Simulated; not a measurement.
## CeCuSn: Hubbard U from linear response

Wanted: U for Ce in CeCuSn without fitting to experiment.

Main program and level: unnamed code; functionals named at each step; plane waves, collinear spin, no spin–orbit coupling.

In doubt: a part-filled 4f shell, where there is one, can sit in one of many states, so energies may not be the lowest and differences between runs may mislead; too few empty bands were carried (step 4), so the values of those runs are not to be relied on; warnings of the run leave room for a lower electronic state (step 4), so energies may not be the lowest and differences between runs may mislead.

## (1) The structure

It takes space group P6_3mc (No. 186, hexagonal). The conventional cell has a = 4.583 Å, b = 4.583 Å, c = 7.687 Å, α = 90.00°, β = 90.00°, γ = 120.00°. Nearest to Ce lie 3 Cu at 3.03 Å and 6 Sn at 3.22 to 3.33 Å. Cu has 3 Sn at 2.70 Å and 3 Ce at 3.03 Å nearest. Sn has 4 Cu at 2.70 to 3.31 Å and 6 Ce at 3.22 to 3.33 Å nearest. Farther neighbours are not listed.

The cell comes from a database of computed structures, and need not be the one that the compound takes in experiment.

Open 4f shells have many stationary orbital fillings and no spin–orbit coupling acts here, so energy differences of a few meV can stem from the filling and not from the order.

## (2) Choosing the state

The response depends on the magnetic state, so a state is chosen first, with a typed U.

2 starts were run under PBE with U = 6.12 eV on Ce f; the lowest per atom is taken, and its run is shown. Energies are taken at zero occupation width.

Input file input.yaml:

```yaml
crystal:
  lattice:
    - [4.582671459, 0.0, 0.0]
    - [-2.29133573, 3.968709901, 0.0]
    - [0.0, 0.0, 7.68721948]
  atoms:
    - { symbol: Ce, position: [0.0, 0.0, 0.98769657], spin: 1.0 }
    - { symbol: Ce, position: [0.0, 0.0, 0.48769657], spin: 1.0 }
    - { symbol: Cu, position: [0.333333333, 0.666666667, 0.29465035] }
    - { symbol: Cu, position: [0.666666667, 0.333333333, 0.79465035] }
    - { symbol: Sn, position: [0.666666667, 0.333333333, 0.22529772] }
    - { symbol: Sn, position: [0.333333333, 0.666666667, 0.72529772] }
magnetization:
  spin_polarized: true
kpoints:
  mp_grid: { grid: [10, 10, 5] }
hamiltonian:
  xc: pbe
  hubbard: { sites: [{ species: Ce, l: f, u_eff: 6.12 }] }
scf:
  occupations: { method: fermi_dirac, width: 0.1 }
output:
  eigenvalues: true
```

Started as:

```
$ dft run input.yaml --threads 4 --pin off --max-ram 9216MiB --backend cpu --events-out ev --progress --plain --runs-dir out
```

Numbers of over 12 decimals in the logs are rounded to 6 here.

Log:

```text
Ce: projections on atomic orbitals take those of the free atom [Kr 4d10] 4f1 5s2 5p6 5d1 6s2, of charge +0.00 (hamiltonian.pseudopotentials.projection_atoms); the dataset's partial waves leave at most 1.4e-5 of an orbital's norm unspanned inside its sphere
Cu: projections on atomic orbitals take those of the free atom [Ne] 3s2 3p6 3d10 4s1, of charge +0.00 (hamiltonian.pseudopotentials.projection_atoms); the dataset's partial waves leave at most 2.0e-6 of an orbital's norm unspanned inside its sphere
Sn: projections on atomic orbitals take those of the free atom [Kr] 4d10 5s2 5p2, of charge +0.00 (hamiltonian.pseudopotentials.projection_atoms); the dataset's partial waves leave at most 5.0e-6 of an orbital's norm unspanned inside its sphere
band count auto-derived: 64 (N_el = 90.0; filled up to band 45; 56 by the electrons, moments and atoms)
Engine: dft, aarch64-unknown-linux-gnu
Pseudopotentials: kind: paw
Pseudopotential: Ce, paw, valence charge 12, recommended cutoff 420 eV (normal), Ce.paw
Pseudopotential: Cu, paw, valence charge 19, recommended cutoff 420 eV (normal), Cu.paw
Pseudopotential: Sn, paw, valence charge 14, recommended cutoff 420 eV (normal), Sn.paw
Functional definition: PBE
  parameter kappa = 0.804
  parameter beta = 0.066725
  exchange = pbe_x(kappa = kappa, mu = beta*pi^2/3)
  correlation = pbe_c(beta = beta)
Crystal: 6 atoms, lattice volume = 139.810 Å³
Basis set: ecut = 420 eV, 2719 PW (Γ)
Bands: 69, of which v1, the nominal top of the filled ones, is band 45 counted from 1 (44 counted from 0)
Symmetry: 12 space group operations
[...]
Absolute magnetization: 2.2115 μB (∫|ρ↑−ρ↓|, with the PAW one-centre terms)
Spin contamination: 0.0383 ħ² per cell (⟨S²⟩ above its minimum at these occupations)
Per-site moments (μB) at R_I (Å): [(0.993635, 1.251345), (0.993635, 1.251345), (-0.00288749, 1.113331), (-0.00288749, 1.113331), (-0.00935896, 1.113331), (-0.00935896, 1.113331)]
Free energy (F): -38451.797581 eV
Harris-Foulkes:  -38451.797581 eV  (|F-HF|=1.12e-8)
Internal energy: -38451.755487 eV  (E = F + TS)
E sigma→0 (E₀):  -38451.776534 eV
Entropy (-TS):   -0.042094 eV (-7.016 meV/atom)
Fermi energy:    13.014214 eV
--- Per-component energies (eV) ---
  E_band       = -999.506004
  E_kinetic    = 1715.773049
  E_local      = -13221.596677  (includes V_loc(G=0)·N_el)
  E_nonlocal   = 638.192993
  E_hartree    = 6172.790397
  E_xc         = -1389.314508
  E_vxc        = -917.481878  (∫ρ·V_xc dr)
  E_hubbard    = 0.412322  (on-site DFT+U / exact-exchange correction)
  E_vhub       = -5.601424  (the Hubbard potential's part of the band-sum identity)
  E_paw        = -22563.262026  (= ΣΔE_a)
  E_vpaw       = -1554.343464  (= ΣTr[D̂ρ^β])
  E_aug_tail   = 0.000536  (compensation charges beyond the density's cutoff)
  E_ewald      = -9804.751573
  E_smearing   = -0.042094  (= −TS)
  E_closure    = 0.000000  (closes the sum)
  Σ components = -38451.797581   (vs F -38451.797581, Δ=0.00e0)
--- Band table (eV; the first three rows and the last of 84) ---
  k-point 0 ↑: bands = [... 41 lower, 11.9221, 11.9221, 12.6652, 13.6523, 13.6523, 14.0975, 14.0975, 14.4714, ... 20 higher]
  k-point 1 ↑: bands = [... 41 lower, 12.0323, 12.0323, 12.5989, 13.4805, 13.4805, 13.7750, 13.7750, 14.5450, ... 20 higher]
  k-point 2 ↑: bands = [... 41 lower, 12.0507, 12.3447, 12.3447, 12.8340, 12.8340, 14.1391, 14.1391, 14.5582, ... 20 higher]
  k-point 41 ↓: bands = [... 41 lower, 11.4820, 12.1387, 12.1832, 13.7343, 13.7982, 15.2078, 15.8095, 16.1119, ... 20 higher]
Occupation matrices written to <dir>
[key lines of the parts left out:]
SCF converged after 19 iterations (9 of them in the search for the orbital order of the open f shells)
Magnetization: 2.0709 μB (46.0354 up, 43.9646 down)
```

The job ended after 3.5 min (4 threads of Arm Neoverse N1, shared host; peak memory 1.2 GiB).

| start | atoms | final state | energy (meV an atom) |
| --- | --- | --- | --- |
| parallel ++ | 6 | ferromagnetic | 0.0 |
| compensated +− | 6 | antiferromagnetic | 0.7 |

Spin moment in the sphere by atom:

| atom | spin moment in the sphere (μB) |
| --- | --- |
| Ce1 | 0.994 |
| Ce2 | 0.994 |
| Cu3 | -0.003 |
| Cu4 | -0.003 |
| Sn5 | -0.009 |
| Sn6 | -0.009 |

Spin density of the compensated +− start:

Spin density in the ac plane at fractional y = 0.333, with atoms of Cu and Sn within 0.2 Å of it.

Ten even steps from '_' (-1.99 × 1e-2 e/Å³) to '@' (1.93 × 1e-2 e/Å³), each cell a mean:
```
++##@@%%++++++++++====++++++
++##@@%%**++++++++++++++++++
++**##**++++++++++++++++++++
++++++++++++++++++++++++++++
++++++++++++++++++++++++++++
++++++++++++++++++++++++++++
++======++++++++++++++++++++
============++++++++++++++==
====--============++++======
==--..::====================
==::__..====================
==--::--====================
============================
==++++++====================
====++==========++++++======
============++++++++++++++==
++======++++++++++==++++++++
++++++++++++++++++++++++++++
++++++++++++++==++++++==++++
++++++++++++++==========++++
++++==++++++++==========++++
++++++++++++++++======++++++
++++**++++++++++======++++++
```
Columns run along a (4.6 Å), rows up along c (7.7 Å). Atoms in or near the plane, at fractional coordinates: Cu at (0.67, 0.79), Sn at (0.67, 0.23).

## (3) PBE

A run without U, to see what the plain functional makes of this start.

input.yaml, as its differences from that of step 2:

```diff
@@ -6,4 +6,4 @@
   atoms:
-    - { symbol: Ce, position: [0.0, 0.0, 0.98769657], spin: 1.0 }
-    - { symbol: Ce, position: [0.0, 0.0, 0.48769657], spin: 1.0 }
+    - { symbol: Ce, position: [0.0, 0.0, 0.98769657], spin: 1.1 }
+    - { symbol: Ce, position: [0.0, 0.0, 0.48769657], spin: 1.1 }
     - { symbol: Cu, position: [0.333333333, 0.666666667, 0.29465035] }
@@ -15,6 +15,5 @@
 kpoints:
-  mp_grid: { grid: [10, 10, 5] }
+  mp_grid: { grid: [10, 10, 6] }
 hamiltonian:
   xc: pbe
-  hubbard: { sites: [{ species: Ce, l: f, u_eff: 6.12 }] }
 scf:
```

Log:

```text
[...]
Crystal: 6 atoms, lattice volume = 139.810 Å³
Basis set: ecut = 420 eV, 2719 PW (Γ)
Bands: 64, of which v1, the nominal top of the filled ones, is band 45 counted from 1 (44 counted from 0)
Symmetry: 12 space group operations
[...]
k-points: 56 of 600 (time reversal used)
[...]
Starting moments: Σ|m| = 2.2 μB on 2 of 6 sites
[...]
SCF iter   1: F=—  HF=-38463.672345 eV  |F-HF|=—  |Δ(HF+E_count)|=         —  Δρ=1.88e-1 (↑1.88e-1 ↓1.82e-1)  dr2=1.42e2  dr2_m=7.19e-1  M=0.598 μB ∫|m|=0.846 μB  β_m=0.30  ethr=3.10e-3  ⟨swp⟩=4.7  Hψ=29352  notcnv=0
[...]
SCF iter  20: F=-38453.019793 eV  HF=-38453.019793 eV  |F-HF|=1.62e-8  |Δ(HF+E_count)|=   3.48e-8  Δρ=2.94e-6 (↑2.94e-6 ↓9.12e-7)  dr2=1.72e-8  dr2_m=1.89e-9  M=1.816 μB ∫|m|=1.912 μB  ethr=4.03e-12  ⟨swp⟩=2.2  Hψ=23578  notcnv=0
SCF 1 converged in 20 iterations: F = -38453.019793 eV  dr2 = 1.72e-8
[...]
the search or the solves at the SCF's close seem to have found levels that the self-consistency loop had missed (the run counts 2). By its estimate they hold under 1e-12 electrons; where the run keeps them, the occupations were computed again with them
SCF converged after 20 iterations
Magnetization: 1.8158 μB (45.9079 up, 44.0921 down)
Absolute magnetization: 1.9199 μB (∫|ρ↑−ρ↓|, with the PAW one-centre terms)
[...]
Per-site moments (μB) at R_I (Å): [(0.798614, 1.251345), (0.798614, 1.251345), (0.000937873, 1.113331), (0.000937873, 1.113331), (-0.00795859, 1.113331), (-0.00795859, 1.113331)]
Free energy (F): -38453.019793 eV
[...]
Internal energy: -38452.595443 eV  (E = F + TS)
E sigma→0 (E₀):  -38452.807618 eV
Entropy (-TS):   -0.424350 eV (-70.725 meV/atom)
Fermi energy:    13.058951 eV
[...]
--- Band table (eV; the first three rows and the last of 112) ---
  k-point 0 ↑: bands = [... 41 lower, 12.6090, 12.7521, 12.7521, 12.8331, 12.8384, 13.1552, 13.1795, 13.3058, ... 15 higher]
  k-point 1 ↑: bands = [... 41 lower, 12.5281, 12.7089, 12.7089, 12.8360, 12.8471, 13.1499, 13.1594, 13.3090, ... 15 higher]
  k-point 2 ↑: bands = [... 41 lower, 12.1197, 12.5701, 12.5701, 12.8846, 12.9019, 13.1159, 13.1331, 13.3187, ... 15 higher]
  k-point 55 ↓: bands = [... 41 lower, 11.1691, 12.0963, 12.0963, 13.4617, 13.4617, 13.7468, 13.7468, 13.7646, ... 15 higher]
```

Run time: 2.5 min. Hardware: 4 threads; peak memory 1.1 GiB.

Numbers from this step:

```
magnetization  : 1.816 μB
final state    : ferromagnetic
largest moment : 0.799 μB
```

## (4) PBE, one cell

The cheapest recipe shifts the site in the one cell.

input.yaml, as its differences from that of step 3:

```diff
@@ -15,5 +15,6 @@
 kpoints:
-  mp_grid: { grid: [10, 10, 6] }
+  mp_grid: { grid: [7, 7, 4] }
 hamiltonian:
   xc: pbe
+  hubbard: { sites: [{ species: Ce, l: f, u_eff: linear-response }] }
 scf:
```

Log:

```text
[...]
davidson cushion auto → on  (block headroom 9 < Hubbard manifold empty extent 14; pin scf.eigensolver.cushion to override)
LR-U cycle 1: input U_eff = [0.000, 0.000] eV
Crystal: 6 atoms, lattice volume = 139.810 Å³
Basis set: ecut = 420 eV, 2719 PW (Γ)
Bands: 56, of which v1, the nominal top of the filled ones, is band 45 counted from 1 (44 counted from 0)
Symmetry: 12 space group operations
[...]
k-points: 24 of 196 (time reversal used)
[...]
Starting moments: Σ|m| = 2.2 μB on 2 of 6 sites
[...]
SCF iter   1: F=—  HF=-38465.617611 eV  |F-HF|=—  |Δ(HF+E_count)|=         —  Δρ=1.63e-1 (↑1.63e-1 ↓1.60e-1)  dr2=1.02e2  dr2_m=4.18e-1  M=0.441 μB ∫|m|=0.558 μB  β_m=0.30  ethr=1.00e-1  ⟨swp⟩=4.3  Hψ=8524  notcnv=0
[...]
SCF iter  11: F=—  HF=-38452.998340 eV  |F-HF|=—  |Δ(HF+E_count)|=   6.81e-3  Δρ=1.74e-3 (↑1.74e-3 ↓6.71e-4)  dr2=1.73e-3  dr2_m=1.67e-3  M=1.659 μB ∫|m|=1.736 μB  β_m=0.30  ethr=2.83e-6  ⟨swp⟩=3.1  Hψ=6780  notcnv=0
[...]
spin-set hold released at iteration 11 (site moments contracting): the magnetisation degrees of freedom join the quasi-Newton model from the next iteration; the mixer history was flushed
SCF iter  12: F=—  HF=-38453.006130 eV  |F-HF|=—  |Δ(HF+E_count)|=   7.79e-3  Δρ=1.42e-3 (↑1.42e-3 ↓1.01e-3)  dr2=3.95e-4  dr2_m=1.78e-3  M=1.681 μB ∫|m|=1.760 μB  β_m=0.65  ethr=1.92e-6  ⟨swp⟩=3.6  Hψ=6659  notcnv=0
[...]
SCF iter  32: F=-38453.018891 eV  HF=-38453.018891 eV  |F-HF|=7.28e-12  |Δ(HF+E_count)|=    0.00e0  Δρ=3.02e-8 (↑3.02e-8 ↓1.48e-8)  dr2=2.11e-12  dr2_m=2.90e-13  M=1.810 μB ∫|m|=1.906 μB  ethr=2.75e-12 (applied; sched 1.00e-12)  ⟨swp⟩=2.0  Hψ=5952  notcnv=0
the highest band holds 2.855e-2 of 1 at k-index 21 (spin ↑), k = (0.2857, 0.2857, 0.0000), over the threshold 1e-3 (by scf.eigensolver.empty_state_threshold) — raise scf.n_extra_bands (try 65 bands in all)
SCF 1 converged in 32 iterations: F = -38453.018891 eV  dr2 = 2.11e-12
[...]
Symmetry: 6 space group operations
k-points: 28 of 196 (time reversal used)
[...]
Starting moments: Σ|m| = 2.2 μB on 2 of 6 sites; this step starts from the density that it was given
[...]
SCF 2 converged in 22 iterations: F = -38453.004717 eV  dr2 = 2.36e-12
[...]
LR-U cycle 1: largest |computed − input| of the U and V asked for = 5.2646 eV
LR-U result after 1 cycle(s), on one cell, whose images are shifted too, at d_alpha = 0.0125 eV:
  orbit [0, 1]: n₀ = 1.1350, χ₀ = -2.9199 eV⁻¹, χ = -0.1742 eV⁻¹, U = 5.265 eV (written back: yes)
Signs of the perturbation — each orbit's converged response is one sign's alone; on orbit [0, 1], the minus sign is not solved: the plus sign's trace and free energy read its response alike
[...]
iteration 101: the SCF's residuals had fallen too slowly under its mixing. It goes on by minimising its free energy, and can end on another state than longer mixing would; under `scf.algorithm: density_mixing` no SCF does so, but by `scf.convergence.dm_fallback`
[...]
SCF 3 converged in 108 iterations: F = -38451.835583 eV  dr2 = 2.06e-9
SCF converged after 108 iterations
Magnetization: 2.0774 μB (46.0387 up, 43.9613 down)
Absolute magnetization: 2.2247 μB (∫|ρ↑−ρ↓|, with the PAW one-centre terms)
[...]
Per-site moments (μB) at R_I (Å): [(0.993790, 1.251345), (0.993790, 1.251345), (-0.00583933, 1.113331), (-0.00583933, 1.113331), (-0.00940104, 1.113331), (-0.00940104, 1.113331)]
Free energy (F): -38451.835583 eV
[...]
Internal energy: -38451.795787 eV  (E = F + TS)
E sigma→0 (E₀):  -38451.815685 eV
Entropy (-TS):   -0.039796 eV (-6.633 meV/atom)
Fermi energy:    12.981505 eV
[...]
--- Band table (eV; the first three rows and the last of 48) ---
  k-point 0 ↑: bands = [... 41 lower, 11.9224, 11.9224, 12.6841, 13.6440, 13.6440, 14.0050, 14.0050, 14.2799, ... 7 higher]
  k-point 1 ↑: bands = [... 41 lower, 12.0933, 12.0933, 12.5228, 13.2871, 13.2871, 13.8317, 13.8317, 13.9557, ... 7 higher]
  k-point 2 ↑: bands = [... 41 lower, 11.6037, 12.5659, 12.5659, 12.5659, 12.5659, 14.2887, 14.2887, 14.3760, ... 7 higher]
  k-point 23 ↓: bands = [... 41 lower, 11.2366, 12.1715, 12.1715, 13.7662, 13.7662, 15.4675, 15.4675, 16.0791, ... 7 higher]
Occupation matrices written to <dir>
```

Run time: 12 min. Hardware: 4 threads; peak memory 1.3 GiB; 44 min of CPU time.

Site by site:

| site | electrons | χ₀ (1/eV) | χ (1/eV) | U (eV) |
| --- | --- | --- | --- | --- |
| Ce1 and 1 alike | 1.135 | -2.920 | -0.1742 | 5.26 |

For Ce1 the on-site elements alone give 1/χ₀ − 1/χ = 5.40 eV, the inverses of the full matrices 5.08 eV, and the program reports 5.26 eV, after an interpolation towards a dense mesh that it makes on unshifted meshes and on single cells of several shells. The state, moments and gap printed next belong to the closing SCF at this U.

This step gave:

| Property | Result |
| --- | --- |
| magnetization | 2.077 μB |
| final state | ferromagnetic |
| largest moment | 0.994 μB |

U on Ce is 5.26 eV. All images of the site are shifted together here, so the value is not converged.

The run warns that the state on which the response was measured is in doubt.

(Part 1 of 2 ends here.)

[Logs and program files are shortened in this print: banners, set-up blocks, solver, clock and traceback lines can be left out without a mark of their own.]

[Logs are printed without paths, hosts, clocks, repeated set-up lines and the standing remarks that a program may print on its own settings, such as how far it seeks lower states.]

[Hosts, paths, dates, database ids (printed as entryN), source tags and the programs' standing remarks are cut or masked in the printed files.]

[Where a cell is said to come from a database of computed structures, the database is the Materials Project.]
